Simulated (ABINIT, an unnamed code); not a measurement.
# A GW chain in ABINIT: B2O3 (Cmc2_1), part 2 of 3

How does a plane-wave GW calculation on B2O3 (Cmc2_1) run from the first input to the gap?

ABINIT 10.8.3; LDA and many-body steps on it, plane waves. Known limits of the many-body steps: not at the basis limit; coarse k mesh.

So far. Step 2 (Ground state): The gap is indirect, with the least direct gap 0.29 eV higher.

## (3) Bands along the symmetry lines

Level of this step: DFT, LDA, plane waves, norm-conserving pseudopotentials (ABINIT).

Levels along a band path, at the cheap level, show where the edges lie and whether the meshes to come will hold them.

run.abi reads:

```
acell 3*1.0 Angstrom
rprim 
  3.908652957500 -2.309224812200 0.000000000000
  3.908652957500 2.309224812200 0.000000000000
  0.000000000000 0.000000000000 4.133428500000
ntypat 2
znucl 5 8
natom 10
typat 1 1 1 1 2 2 2 2 2 2
xred 
  0.324448730000 0.005559930000 0.432205470000
  0.675551270000 0.994440070000 0.932205470000
  0.005559930000 0.324448730000 0.932205470000
  0.994440070000 0.675551270000 0.432205470000
  0.245118930000 0.754881070000 0.499814370000
  0.754881070000 0.245118930000 0.999814370000
  0.660523020000 0.921122190000 0.581586350000
  0.339476980000 0.078877810000 0.081586350000
  0.921122190000 0.660523020000 0.081586350000
  0.078877810000 0.339476980000 0.581586350000
pp_dirpath "pseudos"
pseudos "B.upf, O.upf"
ecut 36
iscf -2
irdden 1
kptopt 0
nkpt 48
kpt 
  0.00000000 0.00000000 0.00000000
  0.12500000 0.12500000 0.00000000
  0.25000000 0.25000000 0.00000000
  0.37500000 0.37500000 0.00000000
  0.50000000 0.50000000 0.00000000
  0.54068485 0.45931515 0.00000000
  0.58136970 0.41863030 0.00000000
  0.62205455 0.37794545 0.00000000
  0.66273940 0.33726060 0.00000000
  0.33726060 -0.33726060 0.00000000
  0.25294545 -0.25294545 0.00000000
  0.16863030 -0.16863030 0.00000000
  0.08431515 -0.08431515 0.00000000
  0.00000000 0.00000000 0.00000000
  0.00000000 0.00000000 -0.12500000
  0.00000000 0.00000000 -0.25000000
  0.00000000 0.00000000 -0.37500000
  0.00000000 0.00000000 -0.50000000
  0.08431515 -0.08431515 -0.50000000
  0.16863030 -0.16863030 -0.50000000
  0.25294545 -0.25294545 -0.50000000
  0.33726060 -0.33726060 -0.50000000
  0.66273940 0.33726060 -0.50000000
  0.62205455 0.37794545 -0.50000000
  0.58136970 0.41863030 -0.50000000
  0.54068485 0.45931515 -0.50000000
  0.50000000 0.50000000 -0.50000000
  0.50000000 0.50000000 -0.37500000
  0.50000000 0.50000000 -0.25000000
  0.50000000 0.50000000 -0.12500000
  0.50000000 0.50000000 0.00000000
  0.00000000 0.00000000 0.00000000
  0.12500000 0.00000000 0.00000000
  0.25000000 0.00000000 0.00000000
  0.37500000 0.00000000 0.00000000
  0.50000000 0.00000000 0.00000000
  0.50000000 0.00000000 -0.12500000
  0.50000000 0.00000000 -0.25000000
  0.50000000 0.00000000 -0.37500000
  0.50000000 0.00000000 -0.50000000
  0.37500000 0.00000000 -0.50000000
  0.25000000 0.00000000 -0.50000000
  0.12500000 0.00000000 -0.50000000
  0.00000000 0.00000000 -0.50000000
  0.12500000 0.12500000 -0.50000000
  0.25000000 0.25000000 -0.50000000
  0.37500000 0.37500000 -0.50000000
  0.50000000 0.50000000 -0.50000000
istwfk *1
nband 31
nbdbuf 2
tolwfr 1e-08
nstep 40
prtwf 0
prtvol 0
indata_prefix "in"
outdata_prefix "out"
tmpdata_prefix "tmp"
```

Run with:

```
OMP_NUM_THREADS=1 mpirun -n 4 abinit run.abi > log
```

Numbers of over 12 decimals in the logs are rounded to 6 here.

The program printed:

```text
.Version 10.8.3 of ABINIT. v10.8.2 released Aug 2026.

 Symmetries : space group Cm c 2_1 (# 36); Bravais oC (1-face-center ortho.)
[... echo of the input left out ...]
== DATASET  1 ==================================================================
-   mpi_nproc: 4, omp_nthreads: 1 (-1 if OMP is not activated)

--- !DatasetInfo
iteration_state: {dtset: 1, }
dimensions: {natom: 10, nkpt: 48, mband: 31, nsppol: 1, nspinor: 1, nspden: 1, mpw: 5222, }
cutoff_energies: {ecut:  36.0, pawecutdg:  -1.0, }
electrons: {nelect:   4.80000000E+01, charge:   0.00000000E+00, occopt:   1.00000000E+00, tsmear:   1.00000000E-02, }

 Real(R)+Recip(G) space primitive vectors, cartesian coordinates (Bohr,Bohr^-1):
 R(1)=  7.3862836 -4.3638025  0.0000000  G(1)=  0.0676930 -0.1145790  0.0000000
 R(2)=  7.3862836  4.3638025  0.0000000  G(2)=  0.0676930  0.1145790  0.0000000
 R(3)=  0.0000000  0.0000000  7.8110478  G(3)=  0.0000000  0.0000000  0.1280238
 Unit cell volume ucvol=  5.0353580E+02 bohr^3
 Angles (23,13,12)=  9.00000000E+01  9.00000000E+01  6.11490279E+01 degrees

 getcut: wavevector=  0.0000  0.0000  0.0000  ngfft=  48  48  45
         ecut(hartree)=     36.000   => boxcut(ratio)=   2.07192

--- Pseudopotential description ------------------------------------------------
- B Generated using ONCVPSP code by D. R. Hamann
-  5.00000   3.00000  180309                  znucl, zion, pspdat
12 -1012 1 -1 1498                            pspcod,pspxc,lmax,lloc,mmax
     nproj     2     2     0
  pspatm : epsatm=    3.19369156
         --- l  ekb(1:nproj) -->
             0    8.437831    1.245441
             1   -3.670611   -0.766497
 pspatm: atomic psp has been read  and splines computed

- O Generated using ONCVPSP code by D. R. Hamann
-  8.00000   6.00000  201201                  znucl, zion, pspdat
12 -1012 2 -1 926                             pspcod,pspxc,lmax,lloc,mmax
     nproj     2     2     1
  pspatm : epsatm=    6.27558587
         --- l  ekb(1:nproj) -->
             0    6.026028    0.816167
[...]
2   -1.033686
 pspatm: atomic psp has been read  and splines computed

--------------------------------------------------------------------------------

================================================================================
 prteigrs : about to open file out_EIG
 Non-SCF case, kpt    1 (  0.00000  0.00000  0.00000), residuals and eigenvalues=
  4.49E-09  2.21E-09  2.34E-09  2.24E-09  2.47E-09  2.32E-09  7.20E-09  3.69E-09
  3.01E-09  4.55E-09  6.29E-09  6.76E-09  4.50E-09  8.52E-09  3.49E-09  4.27E-09
  4.28E-09  9.91E-09  9.55E-09  4.26E-09  4.25E-09  9.41E-09  8.42E-09  6.94E-09
  8.91E-09  9.15E-09  7.73E-09  9.23E-09  6.64E-09  6.01E-05  2.27E-04
 -6.9597E-01 -5.8491E-01 -5.8039E-01 -5.7191E-01 -5.3952E-01 -5.3546E-01
 -2.6114E-01 -2.4631E-01 -2.3927E-01 -1.8659E-01 -1.6681E-01 -1.4537E-01
[...]
iteration_state: {dtset: 1, }
comment   : Summary of ground state results
lattice_vectors:
- [  7.3862836,  -4.3638025,   0.0000000, ]
- [  7.3862836,   4.3638025,   0.0000000, ]
- [  0.0000000,   0.0000000,   7.8110478, ]
lattice_lengths: [   8.57904,    8.57904,    7.81105, ]
lattice_angles: [ 90.000,  90.000,  61.149, ] # degrees, (23, 13, 12)
lattice_volume:   5.0353580E+02
convergence: {deltae:  0.000E+00, res2:  0.000E+00, residm:  9.983E-09, diffor:  0.000E+00, }
etotal    :  -1.11314792E+02
entropy   :   0.00000000E+00
fermie    :   1.05660548E-01
cartesian_stress_tensor: null
pressure_GPa: null
xred      :
- [  3.2445E-01,   5.5599E-03,   4.3221E-01,  B]
- [  6.7555E-01,   9.9444E-01,   9.3221E-01,  B]
- [  5.5599E-03,   3.2445E-01,   9.3221E-01,  B]
- [  9.9444E-01,   6.7555E-01,   4.3221E-01,  B]
- [  2.4512E-01,   7.5488E-01,   4.9981E-01,  O]
- [  7.5488E-01,   2.4512E-01,   9.9981E-01,  O]
- [  6.6052E-01,   9.2112E-01,   5.8159E-01,  O]
- [  3.3948E-01,   7.8878E-02,   8.1586E-02,  O]
- [  9.2112E-01,   6.6052E-01,   8.1586E-02,  O]
- [  7.8878E-02,   3.3948E-01,   5.8159E-01,  O]
cartesian_forces: null
force_length_stats: {min: null, max: null, mean: null, }

 Integrated electronic density in atomic spheres:
 ------------------------------------------------
 Atom  Sphere_radius  Integrated_density
[...]
================================================================================

 ----iterations are completed or convergence reached----

 Mean square residual over all n,k,spin=   56.718E-10; max=  99.835E-10
 reduced coordinates (array xred) for   10 atoms
[...]
0.921122190000      0.660523020000      0.081586350000
       0.078877810000      0.339476980000      0.581586350000

 cartesian coordinates (angstrom) at end:
    1      1.289889    -0.736386     1.786490
    2      6.527417     0.736386     3.853205
    3      1.289889     0.736386     3.853205
[...]
9      6.182102    -0.601782     0.337231
   10      1.635204     0.601782     2.403946
 length scales=  1.889726125908  1.889726125908  1.889726125908 bohr
              =  1.000000000000  1.000000000000  1.000000000000 angstroms
 prteigrs : about to open file out_EIG
 Eigenvalues (hartree) for nkpt=  48  k points:
 kpt#   1, nband= 31, wtk=  1.00000, kpt=  0.0000  0.0000  0.0000 (reduced coord)
[...]
kpt#   2, nband= 31, wtk=  1.00000, kpt=  0.1250  0.1250  0.0000 (reduced coord)
[...]
kpt#   3, nband= 31, wtk=  1.00000, kpt=  0.2500  0.2500  0.0000 (reduced coord)
[...]
kpt#  47, nband= 31, wtk=  1.00000, kpt=  0.3750  0.3750 -0.5000 (reduced coord)
[...]
0.44085    0.44085    0.46117    0.46117    0.53076    0.53088    0.54311
 kpt#  48, nband= 31, wtk=  1.00000, kpt=  0.5000  0.5000 -0.5000 (reduced coord)
[...]
-0.16895   -0.16895   -0.11214   -0.11214   -0.10989   -0.10989   -0.08195   -0.08195
  -0.00849   -0.00849    0.04688    0.04688    0.05782    0.05782    0.08579    0.08579
   0.44511    0.44511    0.45313    0.45313    0.53898    0.53964    0.54103

== END DATASET(S) ==============================================================
================================================================================

 -outvars: echo values of variables after computation  --------
            nband          31
             nkpt          48
          spgroup          36
 [... the other variables as echoed above ...]

 Calculation completed.
```

This step gave:

* gap: 8.453 eV
* k of the valence top: 0, 0, -0.375
* k of the conduction bottom: 0, 0, 0
* least direct gap: 8.726 eV

The gap is 8.453 eV, +0.019 eV from the run before at this level.

Electronic bands along the path, in eV, zero at the top of the highest filled band:

```csv
point,band 21,band 22,band 23,band 24,band 25,band 26,band 27,band 28
Γ,-1.43,-0.64,-0.30,-0.27,8.45,8.98,9.51,10.34
halfway,-1.07,-0.70,-0.51,-0.47,8.92,8.94,9.20,10.50
Y,-0.89,-0.79,-0.77,-0.43,9.03,9.40,9.56,10.12
halfway,-0.96,-0.88,-0.84,-0.45,8.79,9.23,10.20,10.29
F0,-1.15,-0.84,-0.80,-0.39,8.68,9.42,10.20,11.11
jump to Δ0,-1.15,-0.84,-0.80,-0.39,8.68,9.42,10.20,11.11
halfway,-1.54,-0.74,-0.70,-0.08,9.17,9.28,9.72,10.31
Γ,-1.43,-0.64,-0.30,-0.27,8.45,8.98,9.51,10.34
halfway,-1.04,-0.85,-0.28,-0.09,9.38,9.49,9.66,9.77
Z,-0.82,-0.82,-0.03,-0.03,8.88,8.88,10.50,10.50
halfway,-1.03,-1.03,-0.09,-0.09,9.16,9.16,10.13,10.13
B0,-1.13,-1.13,-0.41,-0.41,9.26,9.26,9.85,9.85
jump to G0,-1.13,-1.13,-0.41,-0.41,9.26,9.26,9.85,9.85
halfway,-1.41,-1.41,-0.49,-0.49,9.24,9.24,9.59,9.59
T,-1.28,-1.28,-0.52,-0.52,9.26,9.26,9.47,9.47
halfway,-1.13,-0.99,-0.70,-0.45,9.12,9.16,10.10,10.11
Y,-0.89,-0.79,-0.77,-0.43,9.03,9.40,9.56,10.12
jump to Γ,-1.43,-0.64,-0.30,-0.27,8.45,8.98,9.51,10.34
halfway,-1.46,-0.64,-0.58,-0.21,9.02,9.28,9.47,10.44
S,-1.41,-0.79,-0.45,-0.22,9.47,9.57,9.62,10.36
halfway,-0.82,-0.73,-0.41,-0.26,8.97,9.24,10.00,10.32
R,-0.55,-0.55,-0.34,-0.34,9.36,9.36,10.20,10.20
halfway,-0.90,-0.90,-0.08,-0.08,9.09,9.09,10.35,10.35
Z,-0.82,-0.82,-0.03,-0.03,8.88,8.88,10.50,10.50
halfway,-1.04,-1.04,-0.16,-0.16,9.00,9.00,10.10,10.10
T,-1.28,-1.28,-0.52,-0.52,9.26,9.26,9.47,9.47
```

## (4) Empty states on the mesh, 3×3×2 mesh, 159 bands

The sums over transitions need many empty states on a uniform mesh; this step solves for them.

run.abi reads:

```
acell 3*1.0 Angstrom
rprim 
  3.908652957500 -2.309224812200 0.000000000000
  3.908652957500 2.309224812200 0.000000000000
  0.000000000000 0.000000000000 4.133428500000
ntypat 2
znucl 5 8
natom 10
typat 1 1 1 1 2 2 2 2 2 2
xred 
  0.324448730000 0.005559930000 0.432205470000
  0.675551270000 0.994440070000 0.932205470000
  0.005559930000 0.324448730000 0.932205470000
  0.994440070000 0.675551270000 0.432205470000
  0.245118930000 0.754881070000 0.499814370000
  0.754881070000 0.245118930000 0.999814370000
  0.660523020000 0.921122190000 0.581586350000
  0.339476980000 0.078877810000 0.081586350000
  0.921122190000 0.660523020000 0.081586350000
  0.078877810000 0.339476980000 0.581586350000
pp_dirpath "pseudos"
pseudos "B.upf, O.upf"
ecut 36
ngkpt 3 3 2
nshiftk 1
shiftk 0 0 0
kptopt 1
chksymbreak 0
iscf -2
irdden 1
istwfk *1
nband 159
nbdbuf 14
tolwfr 1e-09
nstep 60
prtvol 0
indata_prefix "in"
outdata_prefix "out"
tmpdata_prefix "tmp"
```

The program printed:

```text
.Version 10.8.3 of ABINIT. v10.8.2 released Aug 2026.

 Symmetries : space group Cm c 2_1 (# 36); Bravais oC (1-face-center ortho.)
[... echo of the input left out ...]
== DATASET  1 ==================================================================
-   mpi_nproc: 4, omp_nthreads: 1 (-1 if OMP is not activated)

--- !DatasetInfo
iteration_state: {dtset: 1, }
dimensions: {natom: 10, nkpt: 8, mband: 159, nsppol: 1, nspinor: 1, nspden: 1, mpw: 5220, }
cutoff_energies: {ecut:  36.0, pawecutdg:  -1.0, }
electrons: {nelect:   4.80000000E+01, charge:   0.00000000E+00, occopt:   1.00000000E+00, tsmear:   1.00000000E-02, }

 Real(R)+Recip(G) space primitive vectors, cartesian coordinates (Bohr,Bohr^-1):
 R(1)=  7.3862836 -4.3638025  0.0000000  G(1)=  0.0676930 -0.1145790  0.0000000
 R(2)=  7.3862836  4.3638025  0.0000000  G(2)=  0.0676930  0.1145790  0.0000000
 R(3)=  0.0000000  0.0000000  7.8110478  G(3)=  0.0000000  0.0000000  0.1280238
 Unit cell volume ucvol=  5.0353580E+02 bohr^3
 Angles (23,13,12)=  9.00000000E+01  9.00000000E+01  6.11490279E+01 degrees

 getcut: wavevector=  0.0000  0.0000  0.0000  ngfft=  48  48  45
         ecut(hartree)=     36.000   => boxcut(ratio)=   2.07192

--- Pseudopotential description ------------------------------------------------
- B Generated using ONCVPSP code by D. R. Hamann
-  5.00000   3.00000  180309                  znucl, zion, pspdat
12 -1012 1 -1 1498                            pspcod,pspxc,lmax,lloc,mmax
     nproj     2     2     0
  pspatm : epsatm=    3.19369156
         --- l  ekb(1:nproj) -->
             0    8.437831    1.245441
             1   -3.670611   -0.766497
 pspatm: atomic psp has been read  and splines computed

- O Generated using ONCVPSP code by D. R. Hamann
-  8.00000   6.00000  201201                  znucl, zion, pspdat
12 -1012 2 -1 926                             pspcod,pspxc,lmax,lloc,mmax
     nproj     2     2     1
  pspatm : epsatm=    6.27558587
         --- l  ekb(1:nproj) -->
             0    6.026028    0.816167
[...]
2   -1.033686
 pspatm: atomic psp has been read  and splines computed

--------------------------------------------------------------------------------

================================================================================
 prteigrs : about to open file out_EIG
 Non-SCF case, kpt    1 (  0.00000  0.00000  0.00000), residuals and eigenvalues=
  6.17E-10  3.48E-11  9.76E-10  3.78E-11  3.62E-11  5.06E-11  5.85E-11  9.80E-11
  1.18E-10  8.38E-11  6.92E-11  6.41E-10  1.28E-10  1.46E-10  6.61E-11  9.82E-11
  9.91E-11  1.25E-10  1.41E-10  1.21E-10  1.56E-10  1.21E-10  1.25E-10  9.29E-11
[...]
5.36E-07  7.19E-06  4.60E-05  1.65E-04  7.23E-04  5.29E-04  2.01E-03
 -6.9597E-01 -5.8491E-01 -5.8039E-01 -5.7191E-01 -5.3952E-01 -5.3546E-01
 -2.6114E-01 -2.4631E-01 -2.3927E-01 -1.8659E-01 -1.6681E-01 -1.4537E-01
 -1.0812E-01 -1.0397E-01 -7.2910E-02 -4.5462E-02  3.7499E-02  3.8366E-02
[...]
2.7308E+00  2.7327E+00  2.7572E+00  2.8051E+00  2.8361E+00  2.8380E+00
  2.8395E+00  2.8462E+00  2.8564E+00  2.8789E+00  2.9311E+00  2.9314E+00
[...]
prteigrs : prtvol=0 or 1, do not print more k-points.

--- !ResultsGS
iteration_state: {dtset: 1, }
comment   : Summary of ground state results
lattice_vectors:
- [  7.3862836,  -4.3638025,   0.0000000, ]
- [  7.3862836,   4.3638025,   0.0000000, ]
- [  0.0000000,   0.0000000,   7.8110478, ]
lattice_lengths: [   8.57904,    8.57904,    7.81105, ]
lattice_angles: [ 90.000,  90.000,  61.149, ] # degrees, (23, 13, 12)
lattice_volume:   5.0353580E+02
convergence: {deltae:  0.000E+00, res2:  0.000E+00, residm:  9.947E-10, diffor:  0.000E+00, }
etotal    :  -1.11314792E+02
entropy   :   0.00000000E+00
fermie    :   1.05660548E-01
cartesian_stress_tensor: null
pressure_GPa: null
xred      :
- [  3.2445E-01,   5.5599E-03,   4.3221E-01,  B]
- [  6.7555E-01,   9.9444E-01,   9.3221E-01,  B]
- [  5.5599E-03,   3.2445E-01,   9.3221E-01,  B]
- [  9.9444E-01,   6.7555E-01,   4.3221E-01,  B]
- [  2.4512E-01,   7.5488E-01,   4.9981E-01,  O]
- [  7.5488E-01,   2.4512E-01,   9.9981E-01,  O]
- [  6.6052E-01,   9.2112E-01,   5.8159E-01,  O]
- [  3.3948E-01,   7.8878E-02,   8.1586E-02,  O]
- [  9.2112E-01,   6.6052E-01,   8.1586E-02,  O]
- [  7.8878E-02,   3.3948E-01,   5.8159E-01,  O]
cartesian_forces: null
force_length_stats: {min: null, max: null, mean: null, }

 Integrated electronic density in atomic spheres:
 ------------------------------------------------
 Atom  Sphere_radius  Integrated_density
[...]
================================================================================

 ----iterations are completed or convergence reached----

 Mean square residual over all n,k,spin=   34.690E-11; max=  99.472E-11
 reduced coordinates (array xred) for   10 atoms
[...]
0.921122190000      0.660523020000      0.081586350000
       0.078877810000      0.339476980000      0.581586350000

 cartesian coordinates (angstrom) at end:
    1      1.289889    -0.736386     1.786490
    2      6.527417     0.736386     3.853205
    3      1.289889     0.736386     3.853205
[...]
9      6.182102    -0.601782     0.337231
   10      1.635204     0.601782     2.403946
 length scales=  1.889726125908  1.889726125908  1.889726125908 bohr
              =  1.000000000000  1.000000000000  1.000000000000 angstroms
 prteigrs : about to open file out_EIG
 Eigenvalues (hartree) for nkpt=   8  k points:
 kpt#   1, nband=159, wtk=  0.05556, kpt=  0.0000  0.0000  0.0000 (reduced coord)
[...]
2.59338    2.59877    2.61276    2.64114    2.66971    2.68570    2.70913    2.71653
   2.73080    2.73265    2.75720    2.80515    2.83609    2.83799    2.83945    2.84624
   2.85639    2.87891    2.93108    2.93142    2.93397    2.94092    2.96801
 prteigrs : prtvol=0 or 1, do not print more k-points.

== END DATASET(S) ==============================================================
================================================================================

 -outvars: echo values of variables after computation  --------
            nband         159
             nkpt           8
          spgroup          36
 [... the other variables as echoed above ...]

 Calculation completed.
```

Numbers from this step:

| Quantity | Value |
| --- | --- |
| gap | 8.480 eV |
| k of the valence top | 0, 0, 0.5 |
| k of the conduction bottom | 0, 0, 0 |
| least direct gap | 8.726 eV |
| k points computed | 8 |
| lowest point of the top converged band, above the valence top | 71.4797 eV |

On this mesh the gap is 8.480 eV. The earlier step found 8.434 eV, so this mesh misses an edge.

[end of part 2 of 3]

[Paths, hosts, dates, memory and timing lines, banners, echoed tables and standing remarks are left out of the program output.]

[Logs are printed without paths, hosts, clocks, repeated set-up lines and the standing remarks that a program may print on its own settings, such as how far it seeks lower states.]

[Runs of the session that timed out or met a known fault of the program may be left out.]

[Hosts, paths, dates, database ids (printed as entryN), source tags and the programs' standing remarks are cut or masked in the printed files.]

[G0W0 gaps are taken among the corrected bands and points alone; a level outside them can change the order at an edge.]

[Where the unnamed code stands beside ABINIT at settings called matched, ABINIT's density can come from a denser mesh and the files from another edition; pairs whose starting gaps differed by over 0.03 eV were left out, so agreement reads better than it is.]
